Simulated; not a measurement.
## TaAlO4 (C2/m):H_i (+1), local modes and isotope shifts

Aim: the vibrational modes that H_i brings to TaAlO4 (C2/m) at charge +1. Model: a cell of 96 host atoms with 1 H put in, relaxed beforehand.

Calculated with an electronic-structure code; plane-wave PAW DFT, LDA; finite-displacement force constants among the atoms nearest to a defect, the others at rest.

## Step 1: Set-up

The cell holds 97 atoms: 16 Ta, 16 Al, 64 O and 1 H. Its edges and angles: a = 12.622 Å, b = 12.622 Å, c = 12.806 Å, α = 106.9°, β = 106.9°, γ = 34.6°. It derives from TaAlO4 (space group C2/m). Nearest the centre at fractional (0.281, 0.781, 0.607): O41 at 0.91 Å, H97 at 1.54 Å, Ta13 at 2.00 Å, Ta85 at 2.00 Å, O92 at 2.35 Å, O20 at 2.35 Å, O22 at 2.66 Å, O94 at 2.66 Å. The cell carries charge +1.

The cell's shortest repeat is 7.5 Å.

## Step 2: Vibrational modes, charge +1

Displacing only the atoms next to the defect is far cheaper than the whole cell and serves for modes that stay there; each atom costs up to six self-consistent solves.

The 5 atoms nearest to the defect's light atom are displaced in turn, the others stay at rest.

phon.qp1/input.yaml reads:

```yaml
crystal:
  lattice:
    - [12.05177286, -3.74990733, 0.00203299]
    - [12.05177286, 3.74990733, 0.00203299]
    - [-3.90277822, 0.0, 12.1971294]
  atoms:
    - { symbol: Ta, position: [0.05270364047, 0.05235520428, 0.11729419934] }
    - { symbol: Ta, position: [0.4471100677, 0.44633870702, 0.38320239792] }
    - { symbol: Al, position: [0.0993598652, 0.1020382392, 0.41122029603] }
[... 3 atom lines left out ...]
    - { symbol: O, position: [0.03902776952, 0.01943638377, 0.43512945105] }
[... 3 atom lines left out ...]
    - { symbol: O, position: [0.369452814, 0.36847813282, 0.42982960135] }
[... 1 atom line left out ...]
    - { symbol: Ta, position: [0.04423808575, 0.06039995377, 0.61926181205] }
[... 1 atom line left out ...]
    - { symbol: Al, position: [0.10198589826, 0.0996706215, 0.91421570593] }
    - { symbol: Al, position: [0.39987115457, 0.39954564958, 0.59078369644] }
[... 2 atom lines left out ...]
    - { symbol: O, position: [0.02956554012, 0.02911263671, 0.93512646518] }
    - { symbol: O, position: [0.4761723987, 0.46665266875, 0.56892828318] }
    - { symbol: O, position: [0.43006725807, 0.42901075084, 0.73783207154] }
    - { symbol: O, position: [0.08115768879, 0.06182018407, 0.76499097383] }
[... 1 atom line left out ...]
    - { symbol: O, position: [0.13265142137, 0.12882396161, 0.57412056154] }
[... 2 atom lines left out ...]
    - { symbol: Al, position: [0.10080629816, 0.60028257495, 0.41163241505] }
[... 2 atom lines left out ...]
    - { symbol: O, position: [0.18072923529, 0.68021063966, 0.40200803228] }
[... 4 atom lines left out ...]
    - { symbol: O, position: [0.36847584409, 0.86794297604, 0.43266535156] }
[... 2 atom lines left out ...]
    - { symbol: Ta, position: [0.44713708446, 0.94661623718, 0.88568984554] }
[... 1 atom line left out ...]
    - { symbol: Al, position: [0.40310279916, 0.90255894019, 0.59114603061] }
    - { symbol: O, position: [0.31318074356, 0.81262504891, 0.58300191055] }
[... 3 atom lines left out ...]
    - { symbol: O, position: [0.42439175079, 0.92390705977, 0.73675125186] }
[... 1 atom line left out ...]
    - { symbol: O, position: [0.36863793183, 0.86811711798, 0.93175321522] }
    - { symbol: O, position: [0.13256749492, 0.63203297744, 0.57157653085] }
[... 16 atom lines left out ...]
    - { symbol: O, position: [0.81915587256, 0.3186019506, 0.59886242023] }
[... 8 atom lines left out ...]
    - { symbol: Ta, position: [0.94685760818, 0.94658918028, 0.38320363415] }
    - { symbol: Al, position: [0.60257291935, 0.59883311219, 0.41122489626] }
[... 3 atom lines left out ...]
    - { symbol: O, position: [0.51994982021, 0.53851637564, 0.43513048833] }
[... 3 atom lines left out ...]
    - { symbol: O, position: [0.86900240547, 0.86892244832, 0.42982888839] }
[... 1 atom line left out ...]
    - { symbol: Ta, position: [0.56096547676, 0.54368817004, 0.6192881121] }
[... 1 atom line left out ...]
    - { symbol: Al, position: [0.60020930363, 0.60145712974, 0.91423449406] }
    - { symbol: Al, position: [0.90006921646, 0.89934083877, 0.59077803355] }
[... 2 atom lines left out ...]
    - { symbol: O, position: [0.52961471309, 0.52906518929, 0.93512887976] }
    - { symbol: O, position: [0.96721747, 0.97559140415, 0.56890692475] }
    - { symbol: O, position: [0.92953318308, 0.92954834691, 0.73782676072] }
    - { symbol: O, position: [0.5623762611, 0.58061965238, 0.7650143742] }
[... 1 atom line left out ...]
    - { symbol: O, position: [0.62935482297, 0.6321189242, 0.57412710243] }
    - { symbol: H, position: [0.29782965354, 0.79717128727, 0.50030639969] }
  host:
    repeats: [2, 2, 2]
    atoms:
      - { symbol: Ta, position: [0.10593714, 0.10593714, 0.23198019] }
      - { symbol: Ta, position: [0.89406286, 0.89406286, 0.76801981] }
      # ... 10 more atoms of the perfect host
total_charge: 1
basis:
  ecutwfc: 420
  xc_grid: 2
hamiltonian:
  xc: lda
kpoints:
  mp_grid: { grid: [1, 1, 1] }
scf:
  occupations: { method: fermi_dirac, width: 0.01 }
  max_iter: 100
output: {}
checkpoint:
  read: "../qp1.relax_smeared.run"
  write: "../phon.qp1.run"
  compress: false
  write_wavefunctions: false
  write_every: 100000
phonons:
  supercell: [1, 1, 1]
  displaced_sites: [6, 34, 40, 78, 96]
```

Launch:

```console
$ dft run input.yaml --threads 4 --pin off --max-ram 7536MiB --backend cpu --events-out ev --progress --plain --runs-dir out
```

Numbers of over 12 decimals in the logs are rounded to 6 here.

What it wrote:

```text
[... repeated set-up lines and file paths are left out, and long positions are rounded to six places ...]
Engine: dft, x86_64-unknown-linux-gnu
Pseudopotentials: kind: paw
Pseudopotential: Ta, paw, valence charge 13, recommended cutoff 420 eV (normal), Ta.paw
Pseudopotential: Al, paw, valence charge 3, recommended cutoff 420 eV (normal), Al.paw
Pseudopotential: O, paw, valence charge 6, recommended cutoff 420 eV (normal), O.paw
Pseudopotential: H, paw, valence charge 1, recommended cutoff 420 eV (normal), H.paw
Functional definition: SPW92
  exchange = slater_x
  correlation = pw_c
Crystal: 97 atoms, lattice volume = 1102.510 Å³
Basis set: ecut = 420 eV, 21545 PW (Γ), exchange–correlation on 180×180×180 points (8 copies of the dense FFT grid, shifted against one another)
Bands: 417, of which v1, the nominal top of the filled ones, is band 320 counted from 1 (319 counted from 0)
Symmetry: 1 space group operations
k-points: 1
Non-local potential: Ta, projectors of the file, l = 0: 3, l = 1: 2, l = 2: 2, l = 3: 1
Non-local potential: Al, projectors of the file, l = 0: 2, l = 1: 2, l = 2: 1
Non-local potential: O, projectors of the file, l = 0: 2, l = 1: 2, l = 2: 1
Non-local potential: H, projectors of the file, l = 0: 2, l = 1: 1
PAW form: soft (Blöchl's): semilocal exchange-correlation on the pseudo side does not see the compensation charge
PAW frozen core: Ta, regenerated for the run's functional, and the local potential with it (the file was generated under x = pbe(κ = 0.804, μ = 0.219515), c = pbe(β = 0.066725))
PAW frozen core: Al, regenerated for the run's functional, and the local potential with it (the file was generated under x = pbe(κ = 0.804, μ = 0.219515), c = pbe(β = 0.066725))
PAW frozen core: O, regenerated for the run's functional, and the local potential with it (the file was generated under x = pbe(κ = 0.804, μ = 0.219515), c = pbe(β = 0.066725))
PAW one-centre angular grid: Ta, 590 points (default); XC on 64 Gauss nodes
PAW one-centre angular grid: Al, 110 points (default); XC on 64 Gauss nodes
PAW one-centre angular grid: O, 110 points (default); XC on 64 Gauss nodes
PAW one-centre angular grid: H, 110 points (default); XC on 64 Gauss nodes
Initial density: read from a saved state, or passed on in memory by an earlier SCF of this step, an earlier step, the calling program or the single point that the run made first
Initial wavefunctions: those read from a saved state, or passed on in memory by an earlier step or the calling program
Functional: x = slater, c = lda
iter 1 solved again at ethr=2.50e-12 eV; its pass at ethr=3.10e-3 eV (dr2=1.60e-8 eV) is discarded
SCF iter   1: F=—  HF=-198819.249937 eV  |F-HF|=—  |Δ(HF+E_count)|=         —  Δρ=1.02e-6  dr2=1.60e-8  ethr=2.50e-12  ⟨swp⟩=3.0  Hψ=1455  notcnv=0
preconditioner: auto → Resta (q_TF=auto, 2.492 Å⁻¹)  ε∞=4.6  [insulator: Δε(μ)=3.942 eV  Ē_g=13.320 eV  σ=0.010 eV  W_gap=1.00  n_scr=264 (ndim 8)  ℏωp=25.3 eV  f_vac=0.090  D(μ)=0.00/eV (n_scr^D=0)  ε∞_Penn≈4.6]
SCF iter   2: F=—  HF=-198819.249937 eV  |F-HF|=—  |Δ(HF+E_count)|=   1.11e-9  Δρ=5.60e-7  dr2=6.41e-9  ethr=2.50e-12  ⟨swp⟩=2.0  Hψ=578  notcnv=0
SCF iter   3: F=—  HF=-198819.249937 eV  |F-HF|=—  |Δ(HF+E_count)|=  1.46e-10  Δρ=3.50e-7  dr2=2.77e-9  ethr=1.00e-12  ⟨swp⟩=2.0  Hψ=527  notcnv=0
SCF iter   4: F=—  HF=-198819.249937 eV  |F-HF|=—  |Δ(HF+E_count)|=  1.16e-10  Δρ=1.59e-7  dr2=2.68e-10  ethr=1.00e-12  ⟨swp⟩=2.0  Hψ=515  notcnv=0
SCF iter   5: F=-198819.249937 eV  HF=-198819.249937 eV  |F-HF|=2.91e-11  |Δ(HF+E_count)|=  5.82e-11  Δρ=5.10e-8  dr2=3.06e-11  ethr=1.00e-12  ⟨swp⟩=3.0  Hψ=1405  notcnv=0
SCF 1 converged in 5 iterations: F = -198819.249937 eV  dr2 = 3.06e-11
[...]
SCF 2 converged in 11 iterations: F = -198819.249828 eV  dr2 = 5.17e-13
[...]
SCF 3 converged in 6 iterations: F = -198819.249828 eV  dr2 = 4.07e-13
[...]
SCF 10 converged in 9 iterations: F = -198819.249929 eV  dr2 = 4.97e-13
[...]
SCF 11 converged in 4 iterations: F = -198819.249928 eV  dr2 = 5.31e-12
[...]
SCF 12 converged in 10 iterations: F = -198819.249828 eV  dr2 = 2.78e-12
[...]
SCF 13 converged in 5 iterations: F = -198819.249833 eV  dr2 = 3.97e-12
[...]
SCF 14 converged in 9 iterations: F = -198819.249907 eV  dr2 = 3.78e-12
[...]
eigensolver tolerance schedule calibrated: the retry pair's looser diagonalisation under-reported the residual by θ = 0.71 (0.11/decade); [...]
[...]
SCF 27 converged in 5 iterations: F = -198819.249828 eV  dr2 = 6.23e-12
[...]
SCF 28 converged in 9 iterations: F = -198819.249920 eV  dr2 = 2.06e-12
[...]
SCF 29 converged in 5 iterations: F = -198819.249922 eV  dr2 = 3.16e-12
[...]
SCF 30 converged in 10 iterations: F = -198819.249896 eV  dr2 = 3.45e-12
[...]
SCF 31 converged in 5 iterations: F = -198819.249899 eV  dr2 = 2.43e-12
SCF converged after 5 iterations
Free energy (F): -198819.249937 eV
Harris-Foulkes:  -198819.249937 eV  (|F-HF|=2.91e-11)
Internal energy: -198819.249937 eV  (E = F + TS)
E sigma→0 (E₀):  -198819.249937 eV
Fermi energy:    8.627163 eV
--- Per-component energies (eV) ---
  E_band       = -4227.185303
  E_kinetic    = 17507.295850
  E_local      = -43690.644582  (includes V_loc(G=0)·N_el)
  E_nonlocal   = 3695.130996
  E_hartree    = 16168.766820
  E_xc         = -8755.588297
  E_vxc        = -9722.715061  (∫ρ·V_xc dr)
  E_paw        = -146930.859417  (= ΣΔE_a)
  E_vpaw       = -4353.949859  (= ΣTr[D̂ρ^β])
  E_aug_tail   = 0.163600  (compensation charges beyond the density's cutoff)
  E_ewald      = -36824.751790
  E_core_change = 11.236884  (= ΣΔE_core)
  E_smearing   = -0.000000  (= −TS)
  E_closure    = -0.000000  (closes the sum)
  E_deformation_potential = 16.543847  (in the stress; not in F)
  Σ components = -198819.249937   (vs F -198819.249937, Δ=0.00e0)
--- Forces (eV/Å), atoms counted from 1 ---
  atom   1  Ta     0.00068036    -0.00071925     0.00452879
  atom   2  Ta     0.00115898     0.00098058     0.00067102
  [... 4 atoms left out ...]
  atom   7  O     -0.00006243     0.00053513    -0.00098652
  [... 5 atoms left out ...]
  atom  13  Ta    -0.00045068    -0.00023103    -0.00145199
  [... 6 atoms left out ...]
  atom  20  O     -0.00042057     0.00031385     0.00106057
  [... 1 atom left out ...]
  atom  22  O      0.00038299     0.00045819     0.00110881
  [... 18 atoms left out ...]
  atom  41  O      0.00003705    -0.00037666     0.00054797
  [... 37 atoms left out ...]
  atom  79  O     -0.00007548    -0.00052679    -0.00053657
  [... 5 atoms left out ...]
  atom  85  Ta    -0.00152453     0.00074623    -0.00379532
  [... 6 atoms left out ...]
  atom  92  O      0.00008835     0.00086221     0.00229627
  [... 1 atom left out ...]
  atom  94  O      0.00025358    -0.00044043    -0.00014705
  [... 2 atoms left out ...]
  atom  97  H      0.00018334     0.00016746    -0.00086896
  max |Σ_I F_I| component: 2.16e-7 eV/Å
--- Band table (eV) ---
  k-point 0: bands = ["-60.4088", "-60.4069", "-60.1212", "-60.1196", [... 409 left out ...] "16.9743", "17.1326", "17.1833", "17.2172"]
--- Phonons: 30 displaced members + reference (amplitude 0.0025 Å, Σ member SCF iterations 215) ---
  symmetry images taken by strict's conditions (phonons.symmetry_images: auto; settled by no image being taken that strict refuses)
  force constants formed among 5 of 97 sites (O 6, O 34, O 40, O 78, H 96); the other 92 at rest. The modes move the named sites alone.
  the frequencies, the zero-point energy and the sums are of the block with the acoustic sum rule laid on its rows. Row sums over every site: 2.9e-4 eV/Å² at the most
  transpose residual: 1.1e-4 eV/Å²
  largest component of a force at the reference: 2.4e-3 eV/Å on a named site, 4.5e-3 eV/Å on a site at rest
  frequencies among the named sites at Γ of the cell (cm⁻¹): 251.15 262.21 331.66 398.29 437.86 456.45 477.44 501.59 574.54 679.42 750.50 767.21 837.68 924.31 3116.91
  unstable modes among the named sites: 0
  frequencies as built, with no sum rule (cm⁻¹): 251.15 262.21 331.65 398.29 437.86 456.45 477.44 501.59 574.54 679.42 750.50 767.20 837.67 924.31 3116.91
  zero-point energy: 0.667483 eV/cell   skipped modes (ω ≤ 0): 0
  not written: the harmonic force-constant file, the file of eigenvectors (these modes' are written with the force constants), the density of states and the dispersion, which are of every site
```

It took 1.8 min on 4 threads of AMD EPYC 9R45, shared host; peak memory 1.8 GiB; 6.7 min of CPU time.

The column dr2 measures how far the density is from self-consistency, as an energy; F and HF (Harris–Foulkes) agree once it is small.

Frequencies (cm⁻¹): 251, 262, 332, 398, 438, 456, 477, 502, 575, 679, 750, 767, 838, 924, 3117.

The highest modes, neighbours within 0.3 cm⁻¹ together, with the atoms that hold the largest share of the mass-weighted motion:

```csv
mode (cm⁻¹),modes,mostly on,share
3117,1,H97,0.95
924,1,H97,0.69
838,1,H97,0.63
767,1,2 O atoms,0.71
750,1,3 O atoms,0.96
679,1,O41,0.71
575,1,O35,0.98
502,1,4 O atoms,0.97
477,1,O35,0.84
456,1,4 O atoms,0.99
438,1,2 O atoms,0.98
398,1,4 O atoms,0.96
```

Displacements in the mode at 3117 cm⁻¹, the longest set to 1:

```csv
atom,x,y,z
H97,0.06,0.00,1.00
O41,0.00,0.00,-0.06
```

The same force constants with one atom's mass changed (harmonic; one of equivalent atoms and modes; a selection: the three modes with most weight on each atom were tried, and rows pass where the shift fits the atom's share). 0.113 u is the muon, whose zero-point motion makes the harmonic value poor.

```csv
atom,mass (u),new mass (u),mode (cm⁻¹),with the new mass (cm⁻¹),old over new
H97,1.008,0.113,3117,9072,0.344
H97,1.008,2.014,3117,2264,1.377
H97,1.008,2.014,924,804,1.149
H97,1.008,3.016,3117,1899,1.642
O41,15.999,17.999,679,650,1.046
O79,15.999,17.999,438,423,1.035
O41,15.999,17.999,398,382,1.042
O41,15.999,17.999,332,319,1.041
```

## Step 3: What came out

| Item | Value |
| --- | --- |
| atoms displaced | 5 |
| highest modes | 3117, 924, 838, 767 cm⁻¹ |
| highest mode lies on | H97, share 0.95 |

What this shows: The highest mode among the displaced atoms lies at 3117 cm⁻¹, with a share of 0.95 on H97. More than 3 % above the host's highest zone-centre mode (1053 cm⁻¹, from a linear-response run of the host's unit cell, which may be at another functional or a lower cutoff, so it is good to some per cent) lie 3117 cm⁻¹ (H97). A mode above the host's spectrum can't spread into the crystal, and holding atoms can only lower the highest mode, so that one is local unless the host has higher modes off the zone centre. In the relaxed cell the nearest neighbours of H97 are O41 at 1.01 Å, O79 at 1.98 Å and O7 at 1.98 Å. Deuterium moves the 3117 cm⁻¹ mode to 2264 cm⁻¹, a ratio of 1.377 against √2 = 1.414 for a hydrogen on a fixed wall. These values are harmonic: anharmonicity lowers a free stretch of hydrogen by some per cent, and for hydrogen in a short hydrogen bond or a bridge it is much larger. Limits: harmonic modes at zero temperature, the far atoms held, one cell of 97 atoms sampled at the zone centre, and LDA's own bond lengths, which move frequencies by a few per cent.

[Logs are printed without paths, hosts, clocks, repeated set-up lines and the standing remarks that a program may print on its own settings, such as how far it seeks lower states.]

[Hosts, paths, dates, database ids (printed as entryN), source tags and the programs' standing remarks are cut or masked in the printed files.]

[For some hosts the program warned that the k-mesh of the response run may be too coarse for force constants and the static dielectric constant; such warnings are not shown here.]
